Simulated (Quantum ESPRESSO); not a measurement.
## AlFe3C: energy over the lowest against total spin moment, fitted and tested on a withheld row

System: AlFe3C, 1 Al, 3 Fe and 1 C in the cell, space group Pm-3m. Cell as run: a = 3.790, b = 3.790, c = 3.790 Å, angles 90.0, 90.0, 90.0°, 5 atoms. From the study “AlFe3C: energy against a fixed spin moment”.

Method: PBE; plane waves with GBRV 1.5 PBE potentials (Quantum ESPRESSO 7.5). Settings shared by all rows: cutoff 544.23 eV, 8×8×8 k-mesh, fermi-dirac occupations, smearing width 0.1 eV. All runs start parallel; opposed orders may lie lower.

Results; the value marked ? is withheld:

```tsv
total spin moment (μB a cell)	energy over the lowest (meV a cell)
0	142.7
0.84	118.0
1.68	74.3
2.519	?
3.2388	0.0
3.359	0.9
4.199	39.7
5.039	121.7
```

What energy over the lowest should the row at total spin moment = 2.519 μB a cell hold? Fit a suitable law to the other rows.

**Law.** Time reversal makes the energy at fixed moment even in the moment, so it is expanded as a Landau series in M². In symbols, E = c0 + c2 M² + c4 M⁴ + c6 M⁶, with energy over the lowest in meV a cell.

**Fit.** Least squares on 7 rows gives c0 = 141.267, c2 = -29.61, c4 = 1.8365 and c6 = -0.027589.

```tsv
total spin moment (μB a cell)	computed	fit	computed − fit
0	142.7	141.27	1.43
0.84	118.0	121.28	-3.28
1.68	74.3	71.70	2.60
3.2388	0.0	0.90	-0.90
3.359	0.9	1.35	-0.45
4.199	39.7	38.89	0.81
5.039	121.7	121.82	-0.12
```

The fit has a minimum at M = 3.25 μB a cell. Its quadratic term is negative, which makes M = 0 a maximum of the fitted curve.

**Prediction.** At total spin moment = 2.519 μB a cell the law predicts 20.28 meV a cell. The computed value is 26.9 meV a cell, 6.62 above the prediction. The row lies between fitted rows, so this is an interpolation. The miss is 3.8 times the rms residual of the fit, 1.74.

So the prediction fails: the law follows the fitted rows but not this one.

Measured cost of this study's runs, whether or not they are used above (Quantum ESPRESSO's pw.x, SCF, PBE, spin-polarised, AlFe3C, 5 atoms, k-mesh 8×8×8, cutoff 544.2 eV): 8 runs, 48 to 63 s each, on 2 MPI ranks of Arm Neoverse V1, shared host.

[Logs and program files are shortened in this print: banners, set-up blocks, solver, clock and traceback lines can be left out without a mark of their own.]

[Logs are printed without paths, hosts, clocks, repeated set-up lines and the standing remarks that a program may print on its own settings, such as how far it seeks lower states.]

[Hosts, paths, dates, database ids (printed as entryN), source tags and the programs' standing remarks are cut or masked in the printed files.]

[Where a cell is said to come from a database of computed structures, the database is the Materials Project.]
